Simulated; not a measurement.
# The interstitial Li_i (void) in ZrO2 (P2_1/c) at charge 0, part 2 of 2

Wanted: the geometry of Li_i (void) at charge 0 in ZrO2 (P2_1/c), and the states that it brings. We take a cell of 96 host atoms with 1 Li put in.

Plane-wave PAW DFT, r2SCAN; relaxation and single points of a defect supercell.

So far: The starting structure; Relaxing the atoms, r2SCAN.

## 2. Relaxing the atoms, r2SCAN (continued)

Level of this step: plane-wave PAW DFT, r2SCAN; relaxation of all atoms of a defect supercell; PAW set soft_1.

The steps of the relaxation:

| step | energy less that of the first step (eV) | largest force component (eV/Å) |
| --- | --- | --- |
| 1 | 0.0000 | 3.8576 |
| 2 | -1.7694 | 1.2033 |
| 3 | -2.6443 | 0.8626 |
| 4 | -2.7972 | 0.2599 |
| 5 | -2.8361 | 0.2098 |
| 6 | -2.8605 | 0.0367 |
| 7 | -2.8612 | 0.0195 |

The atoms that moved most (Å, from the sites as typed, ahead of the random displacement):

| atom | dx | dy | dz | length |
| --- | --- | --- | --- | --- |
| Li97 | -0.023 | -0.193 | 0.187 | 0.270 |
| Zr28 | 0.140 | 0.056 | -0.151 | 0.213 |
| Zr49 | -0.140 | -0.007 | 0.072 | 0.157 |
| O31 | 0.091 | 0.043 | -0.088 | 0.134 |
| O8 | -0.092 | 0.066 | -0.004 | 0.113 |
| O29 | 0.006 | -0.084 | -0.072 | 0.110 |
| O58 | -0.082 | -0.018 | 0.051 | 0.098 |
| O60 | 0.033 | 0.046 | 0.070 | 0.090 |

The largest force component ends at 0.0195 eV/Å, within the tolerance of 0.02 eV/Å. The energy fell by 2.86 eV, counted from the randomly displaced start.

Neighbours of Li97 at the end:

| atom | distance (Å) |
| --- | --- |
| O59 | 1.815 |
| O29 | 1.876 |
| O8 | 2.084 |
| O60 | 2.091 |
| O30 | 2.207 |
| Zr28 | 2.445 |
| Zr49 | 2.604 |
| Zr3 | 2.857 |
| O10 | 2.901 |

## 3. Single point

The relaxed structure is kept and the sampling changed to a 2×2×2 shifted mesh. This run also reports how far each state near the gap is spread, and the spin density at the nuclei.

The sampling is now a 2×2×2 shifted mesh.

Input file q0_M1.point/input.yaml:

```yaml
crystal:
  checkpoint: "../q0_M1.relax.run"
  host: checkpoint
basis:
  ecutwfc: 500
  xc_grid: 2
hamiltonian:
  xc: r2scan
  pseudopotentials: { kind: paw, paw: { folder: soft_1 } }
kpoints:
  mp_grid: { grid: [2, 2, 2], shift: [0.5, 0.5, 0.5] }
magnetization:
  spin_polarized: true
  initial_magnetization: 1
  spin_locking: { lock_magnetization: hard }
scf:
  occupations: { method: fermi_dirac, width: 0.01 }
  max_iter: 80
output:
  forces: true
  eigenvalues: true
  charged_corrections:
    epsilon: [[5.41, 0.0, 0.17], [0.0, 5.46, 0.0], [0.17, 0.0, 5.06]]
    static_epsilon: [[24.57, 0.0, 1.56], [0.0, 22.75, 0.0], [1.56, 0.0, 17.9]]
    defect_position: [0.042245, 0.490765, 0.254874]
  eigenstates: { localisation: true }
  populations: true
  efg: {}
  band_densities: [{ bands: [v1, v1] }, { bands: [c1, c1] }]
  write_density: true
  write_potential: true
  volumetric_format: npy
  elf: true
checkpoint:
  read: "../q0_M1.relax.run"
  write: "../q0_M1.point.run"
  compress: false
  write_wavefunctions: false
  write_every: 100000
```

On the command line:

```
> dft run input.yaml --threads 4 --pin off --max-ram 15073MiB --backend cpu --events-out ev --progress --plain --runs-dir out
```

Numbers of over 12 decimals in the logs are rounded to 6 here.

Log:

```text
[...]
crystal.checkpoint: the structure is that of <dir>, a `relax` run, at its step 7: its result, under r2scan at a charge of 0 e; 97 atoms read, 0 with a starting moment; crystal.structure_sha256 for this input is
Zr: output.efg is read without spin–orbit coupling, which moves field gradients at and beside such atoms by some per cent and up to a factor of two; PAW files take it under magnetization.noncollinear and magnetization.spin_orbit
[...]
Crystal: 97 atoms, lattice volume = 1132.759 Å³
Basis set: ecut = 500 eV, 28759 PW (Γ), exchange–correlation on 160×160×160 points (8 copies of the dense FFT grid, shifted against one another)
Bands: 483, of which v1, the nominal top of the filled ones, is band 386 counted from 1 (385 counted from 0)
Symmetry: 1 space group operations
[...]
k-points: 4 of 8 (time reversal used)
[...]
Stability of the state it starts from, as read at its close in the collinear treatment: not read, because the mixer in use, unlike msr1, does not test its closes by its own steps (another_mixer); its run was given moments
Starting moments: Σ|m| = 1 μB on 97 of 97 sites; this step starts from the density that it was given
[...]
SCF iter  11: F=-171028.462715 eV  HF=-171028.462715 eV  |F-HF|=2.91e-11  |Δ(HF+E_count)|=   1.57e-8  Δρ=5.52e-7 (↑5.52e-7 ↓4.78e-7)  dr2=1.01e-8  dr2_τ=1.51e-10  dr2_m=2.36e-10  M=1.000 μB ∫|m|=1.101 μB  ethr=7.20e-12  ⟨swp⟩=7.0  Hψ=19272  notcnv=0
SCF 1 converged in 11 iterations: F = -171028.462715 eV  dr2 = 1.01e-8
[...]
this state was not tested for a lower state beside it, because the mixer in use, unlike msr1, does not test its closes by its own steps (another_mixer; see scf.mixing.algorithm and scf.lower_state_search)
SCF converged after 11 iterations
Magnetization: 1.0000 μB (386.0000 up, 385.0000 down)
Absolute magnetization: 1.1072 μB (∫|ρ↑−ρ↓|, with the PAW one-centre terms)
[...]
Per-site moments (μB) at R_I (Å): [(0.016105, 0.845224), (0.021006, 0.848785), (0.023040, 0.840336), [... 94 left out ...]
Free energy (F): -171028.462715 eV
[...]
Internal energy: -171028.462514 eV  (E = F + TS)
E sigma→0 (E₀):  -171028.462614 eV
Entropy (-TS):   -0.000201 eV (-0.002 meV/atom)
Fermi energy:    14.312859 (↑ 14.347649, ↓ 12.155963) eV
[...]
--- Forces (eV/Å), atoms counted from 1 ---
  atom   1  Zr    -0.01520259     0.01675690     0.01254638
  atom   2  Zr    -0.04336373     0.04932994     0.01449162
  [... 5 atoms left out ...]
  atom   8  O     -0.02371558    -0.01032832     0.01080546
  [... 18 atoms left out ...]
  atom  27  Zr     0.01967754    -0.02899522     0.00308319
  atom  28  Zr     0.02184789    -0.06398004     0.01649515
  atom  29  O     -0.02184393     0.00285897    -0.02407322
  atom  30  O      0.00155897     0.00758217    -0.00176407
  [... 2 atoms left out ...]
  atom  33  O      0.02980536     0.01169948    -0.01472282
  [... 15 atoms left out ...]
  atom  49  Zr    -0.00806806     0.04799892     0.01109590
  [... 9 atoms left out ...]
  atom  59  O     -0.01320891     0.00101939    -0.00644609
  atom  60  O      0.00732816    -0.01246696     0.00676589
  [... 36 atoms left out ...]
  atom  97  Li    -0.00044222     0.00275756     0.00932548
  max |Σ_I F_I| component: 1.30e-3 eV/Å
--- PAW observables at the nuclei: V_zz in 10²¹ V/m², potentials from the cell's mean, atoms counted from 1 ---
  [... 14 lines on atoms farther from the defect left out ...]
  atom   8  O  V_zz =    -1.894195   η = 0.9896   by run symmetry: allowed
            electrostatic potential = -627.307745 V   contact ρ = 2154.977438 e/Å³   contact ρ_s (e/Å³): all electrons +0.006258, valence +0.011927
  [... 36 lines on atoms farther from the defect left out ...]
  atom  27  Zr V_zz =    +7.150504   η = 0.1759   by run symmetry: allowed
[...]
atom  28  Zr V_zz =    -1.879127   η = 0.4143   by run symmetry: allowed
[...]
atom  29  O  V_zz =    +1.527346   η = 0.9997   by run symmetry: allowed
[...]
atom  30  O  V_zz =    +1.673495   η = 0.8946   by run symmetry: allowed
[...]
atom  33  O  V_zz =    +1.042084   η = 0.4270   by run symmetry: allowed
[...]
atom  49  Zr V_zz =    +2.924400   η = 0.8385   by run symmetry: allowed
[...]
atom  59  O  V_zz =    +1.533985   η = 0.5236   by run symmetry: allowed
[...]
atom  60  O  V_zz =    -2.092627   η = 0.5796   by run symmetry: allowed
[...]
atom  97  Li V_zz =    +0.284761   η = 0.8782   by run symmetry: allowed
[...]
--- Band table (eV; the first three rows and the last of 8) ---
[...]
[... further k-points left out ...]
--- Löwdin populations: 97 sites ---
  site symbol       q [e]    m [muB]
     0     Zr     10.4686     0.0412
     1     Zr     10.4643     0.0534
  [... 5 atoms left out ...]
     7      O      6.8014     0.0023
  [... 18 atoms left out ...]
    26     Zr     10.4653     0.0359
    27     Zr     10.5595     0.0678
    28      O      6.7894    -0.0021
    29      O      6.7397    -0.0021
  [... 2 atoms left out ...]
    32      O      6.7546     0.0026
  [... 15 atoms left out ...]
    48     Zr     10.5195     0.0840
  [... 9 atoms left out ...]
    58      O      6.7870    -0.0025
    59      O      6.7620    -0.0028
  [... 36 atoms left out ...]
    96     Li      2.2540     0.0004
  spilling = 0.004199 (of n_electrons = 771.000000)
--- Band densities, each state counted as filled ---
  window                                       electrons  max residual (eV)  cut levels
  bands: [v1, v1]                    1.000000 + 1.000000             7.9e-5           0
  bands: [c1, c1]                    1.000000 + 1.000000             7.5e-5           0
```

Elapsed: 16 min, on 4 threads of Intel Xeon Platinum 8259CL at 2.50GHz (Skylake/Cascade Lake), shared host; peak memory 12 GiB.

Under r2SCAN at a 2×2×2 shifted mesh the largest force component on this structure is 0.07 eV/Å.

States next to the filling edge at the first k-point, on the run's own zero (eigenstates.tsv). The participation number counts the atoms that a state is spread over, of 97; bands count from 0.

| spin | band | energy (eV) | occupation | participation | largest share on | share |
| --- | --- | --- | --- | --- | --- | --- |
| down | 379 | 9.634 | 1.00 | 50.4 | O6 | 0.04 |
| down | 380 | 9.659 | 1.00 | 35.0 | O60 | 0.09 |
| down | 381 | 9.746 | 1.00 | 63.8 | O83 | 0.03 |
| down | 382 | 9.775 | 1.00 | 41.1 | O60 | 0.04 |
| down | 383 | 9.932 | 1.00 | 29.3 | O60 | 0.07 |
| down | 384 | 9.961 | 1.00 | 31.2 | O36 | 0.05 |
| down | 385 | 14.365 | 0.00 | 61.2 | Zr49 | 0.04 |
| down | 386 | 14.470 | 0.00 | 61.4 | Zr28 | 0.03 |
| down | 387 | 14.583 | 0.00 | 57.9 | Zr28 | 0.04 |
| down | 388 | 14.665 | 0.00 | 39.2 | Zr28 | 0.10 |
| down | 389 | 14.682 | 0.00 | 42.6 | Zr27 | 0.07 |
| up | 380 | 9.658 | 1.00 | 34.9 | O60 | 0.09 |
| up | 381 | 9.745 | 1.00 | 64.0 | O83 | 0.03 |
| up | 382 | 9.775 | 1.00 | 41.1 | O60 | 0.04 |
| up | 383 | 9.933 | 1.00 | 29.4 | O60 | 0.07 |
| up | 384 | 9.963 | 1.00 | 31.3 | O36 | 0.05 |
| up | 385 | 14.286 | 1.00 | 50.5 | Zr49 | 0.06 |
| up | 386 | 14.414 | 0.00 | 58.0 | Zr28 | 0.04 |
| up | 387 | 14.531 | 0.00 | 52.4 | Zr28 | 0.05 |
| up | 388 | 14.609 | 0.00 | 34.4 | Zr28 | 0.11 |
| up | 389 | 14.627 | 0.00 | 48.0 | Zr49 | 0.06 |
| up | 390 | 14.657 | 0.00 | 53.0 | Zr28 | 0.04 |

Under r2SCAN at the first k-point of a 2×2×2 shifted mesh, the highest filled state is spin up, spread over 50 of 97 atoms, and the lowest empty one, 0.08 eV above it, is spin down, spread over 61 of 97 atoms.

Löwdin populations of the atoms near the centre, and their excess over far atoms of the same element, which can also hold differences between inequivalent host sites (the log counts sites from 0):

| atom | distance from the centre (Å) | electrons | excess |
| --- | --- | --- | --- |
| Li97 | 0.27 | 2.254 | - |
| O29 | 1.94 | 6.789 | 0.067 |
| O30 | 1.95 | 6.740 | 0.017 |
| O60 | 1.98 | 6.762 | 0.040 |
| O59 | 2.05 | 6.787 | 0.065 |
| O8 | 2.13 | 6.801 | 0.079 |
| Zr28 | 2.25 | 10.560 | 0.105 |
| Zr49 | 2.73 | 10.519 | 0.065 |

The atoms' spheres hold 0.43 of the 1 μB, none over 0.04 μB.

Isotropic hyperfine couplings from the contact spin densities (Fermi contact term with core polarisation, no dipolar part), the largest:

| atom | isotope | distance from the centre (Å) | contact spin density (e/Å³) | A (MHz) |
| --- | --- | --- | --- | --- |
| Zr49 | 91Zr | 2.73 | -0.237 | 14.7 |
| Zr28 | 91Zr | 2.25 | -0.183 | 11.3 |
| Zr3 | 91Zr | 3.09 | -0.146 | 9.0 |
| Zr76 | 91Zr | 4.22 | -0.121 | 7.5 |
| Zr2 | 91Zr | 4.32 | -0.0968 | 6.0 |
| Zr1 | 91Zr | 3.38 | -0.0958 | 5.9 |
| Zr51 | 91Zr | 5.26 | -0.0935 | 5.8 |
| Zr50 | 91Zr | 3.07 | -0.0934 | 5.8 |
| Zr73 | 91Zr | 5.71 | -0.0838 | 5.2 |
| Zr52 | 91Zr | 6.45 | -0.0782 | 4.8 |

Spin density in the ac plane at fractional y = 0.491, through the centre, with atoms of Zr and Li within 0.45 Å of it.

Ten even steps from '0' (-0.04 × 1e-2 e/Å³) to '9' (2.63 × 1e-2 e/Å³), each cell a mean:
```
00000000000000000000000000000
00000000110011000000001210111
00000001331021000000002410111
00000001210000000000001101100
00000000000000000000000000000
00000000000000000000000000000
00000000000000000000000000000
00000000000000000000000000000
00000121000000000000210000000
00000221000000000000210000000
00000000000000000000000000000
00000000000000000000000111000
00000000122000000000003761000
00000001352000000000015951000
00000001331121000000013323531
00000000001231000000000027841
00000000000110000000000024321
00000000000000000000000011110
00000000000000000000000001000
00000000000000001100000000000
00001022110000001010111000000
00014154100000000121431000000
00022132100000000002310000000
00000000000000000000000000000
```
Columns run along a (10.3 Å), rows up along c (10.7 Å). Atoms in or near the plane, at fractional coordinates: Zr at (0.36, 0.39), Zr at (0.37, 0.89), Zr at (0.15, 0.09), Zr at (0.14, 0.60), Zr at (0.85, 0.40), Zr at (0.86, 0.90), Zr at (0.64, 0.11), Zr at (0.64, 0.61), Li at (0.04, 0.27).

Electrostatic potential energy in the ac plane at fractional y = 0.491, through the centre, with atoms of Zr and Li within 0.45 Å of it. With pseudopotentials it is smooth inside the atoms' cores, unlike the true potential.

Ten even steps from '_' (-48 eV) to '@' (16 eV), each cell a mean:
```
@@@@@@%%%%@@@@@@%%**====++##@@@@@@@@@@@@@@@@%%##==--==**%%
@@@@@@@@@@@@@@%%**::____::**%%@@@@@@@@@@@@@@##--______==##
@@@@@@@@@@@@@@%%==______..++%%@@@@@@@@@@@@%%**..______==%%
@@@@@@@@@@@@@@%%++..__..==##@@@@@@@@@@@@@@%%##--....--**%%
@@@@@@@@@@@@@@@@%%**++**##@@@@@@@@@@@@@@@@@@%%##****##%%@@
@@@@@@@@@@@@@@@@@@%%%%%%@@@@@@@@@@@@@@@@@@@@@@@@@@@@@@@@@@
@@@@@@%%%%%%@@@@@@@@@@@@@@@@@@@@@@%%%%%%%%@@@@@@@@@@@@@@@@
@@%%##++==++##%%@@@@@@@@@@@@@@@@%%**====**%%@@@@@@@@@@@@@@
@@##==..__..++%%@@@@@@@@@@@@@@%%++::____--**%%@@@@@@@@@@@@
%%**::____..==%%@@@@@@@@@@%%%%%%==..____--##%%@@@@@@@@@@@@
%%##==....==##%%@@@@@@@@@@@@@@%%**--::--**%%@@@@@@@@@@@@@@
@@%%##****##%%@@@@@@%%%%%%@@@@@@%%######%%@@@@%%%%%%%%%%@@
@@@@@@@@@@@@@@@@%%**====++%%@@@@@@@@@@@@@@@@%%++--::==##%%
@@@@@@@@@@@@@@%%++..____::**%%@@@@@@@@@@@@%%++..____..++%%
@@@@@@@@@@@@@@##==______::**@@@@@@@@@@@@@@%%==______..**%%
@@%%%%@@@@@@@@%%++..__..==%%@@@@@@@@@@@@@@%%**--..::++##%%
**++++%%@@@@@@%%%%******%%@@@@@@@@@@@@@@@@@@%%######%%%%%%
++--++%%@@@@@@@@@@@@%%@@@@@@@@@@@@@@@@@@@@@@@@@@@@@@@@@@%%
##**##%%%%%%@@@@@@@@@@@@@@@@@@@@@@%%%%%%%%@@@@@@@@@@@@@@%%
@@%%%%##****##%%@@@@@@@@@@@@@@@@%%**====**%%@@@@@@@@@@@@@@
@@%%**--..::==##%%@@@@@@@@@@@@%%**::____::**%%@@@@@@@@@@@@
@@%%==..____--##%%@@@@@@@@@@@@%%==..____::**%%@@@@@@@@@@%%
@@%%++....::++%%@@@@@@@@@@@@@@%%**--..--++%%@@@@@@@@@@@@@@
@@%%##++++**%%@@@@@@%%%%%%@@@@@@%%##**##%%@@@@@@%%%%%%%%@@
```
Columns run along a (10.3 Å; values clipped at the 3rd and 97th percentile), rows up along c (10.7 Å). Atoms in or near the plane, at fractional coordinates: Zr at (0.36, 0.39), Zr at (0.37, 0.89), Zr at (0.15, 0.09), Zr at (0.14, 0.60), Zr at (0.85, 0.40), Zr at (0.86, 0.90), Zr at (0.64, 0.11), Zr at (0.64, 0.61), Li at (0.04, 0.27).

Valence density in the ac plane at fractional y = 0.491, through the centre, with atoms of Zr and Li within 0.45 Å of it. It is the smooth field of the valence electrons, not physical close to the nuclei.

Ten even steps from '0' (0.0 e/Å³) to '9' (5.1 e/Å³), each cell a mean:
```
00000000002210000000000023210
00000000147741000000000367620
00000000267751000000001487620
00000000146520000000000255300
00000000011100000000000010000
00000000000000000000000000000
00000000000000000000000000000
00012100000000000122100000000
00267510000000001477300000000
11478620000001112687300000011
00255200000011101343100000011
00010000000000000000000000000
00000000012210000000000133200
00000000157741000000001577510
00000000277741000000002677510
00000000156520000000001354100
15200000011000000000000000000
49400000000000000000000000000
01000000000000000000000000000
00001100000000000122100000000
00135420000000001477300000000
11268730000001112687300000011
00246410000011101343100000011
00011100000000000000000000000
```
Columns run along a (10.3 Å), rows up along c (10.7 Å). Atoms in or near the plane, at fractional coordinates: Zr at (0.36, 0.39), Zr at (0.37, 0.89), Zr at (0.15, 0.09), Zr at (0.14, 0.60), Zr at (0.85, 0.40), Zr at (0.86, 0.90), Zr at (0.64, 0.11), Zr at (0.64, 0.61), Li at (0.04, 0.27).

From the caveats of place-levels on the r2SCAN run of this state at a 2×2×2 shifted mesh, each cut to its opening words:

- charge 0 (1 μB): its displacements don't fall off away from the defect: farther atoms stand 0.024 Å off the host's places
- charge 0 (1 μB): flagged: stability check not made

## 4. What came out

| Quantity | Value |
| --- | --- |
| charge | 0 |
| total moment | 1.00 μB, locked in the input |
| energy gained in the first finished relaxation of this state as set up | 2.86 eV, from the start as set up |
| largest displacement from the places given at the start | 0.27 Å |
| neighbours of Li97 | O 1.82, O 1.88, O 2.08, O 2.09, O 2.21, Zr 2.45 Å |
| highest filled state at the first k-point | spin up, spread over 50 of 97 atoms |
| lowest empty state at the first k-point | 0.08 eV above it, spin down, spread over 61 of 97 atoms |

At charge 0 the cell relaxes by 2.86 eV from its start (a figure that depends in part on that start) in its first finished relaxation; after the last one (r2SCAN) atoms stand up to 0.27 Å from the places given at the start; at the first k-point the highest filled state is spread over 50 of 97 atoms and the lowest empty one lies 0.08 eV above it. place-levels (r2SCAN) holds charge 0 at 1 μB, and puts (+1/0) at 4.15 eV above the valence top, with a gap of 4.16 eV. The energy fell by 2.861 eV from the randomly displaced start; against the sites as typed, Li97 ends farthest off, by 0.27 Å. Under r2SCAN the spin or a carrier reads as spread out; as far as it is, those hyperfine couplings shrink as the cell grows and aren't those of a centre alone. Keep in mind: r2SCAN makes the gap too small and tends to spread out bound carriers.

[Logs are printed without paths, hosts, clocks, repeated set-up lines and the standing remarks that a program may print on its own settings, such as how far it seeks lower states.]

[Hosts, paths, dates, database ids (printed as entryN), source tags and the programs' standing remarks are cut or masked in the printed files.]

[A defect's name tells the site on which it was built; relaxed atoms can leave that site.]

[For some hosts the program warned that the k-mesh of the response run may be too coarse for force constants and the static dielectric constant; such warnings are not shown here.]
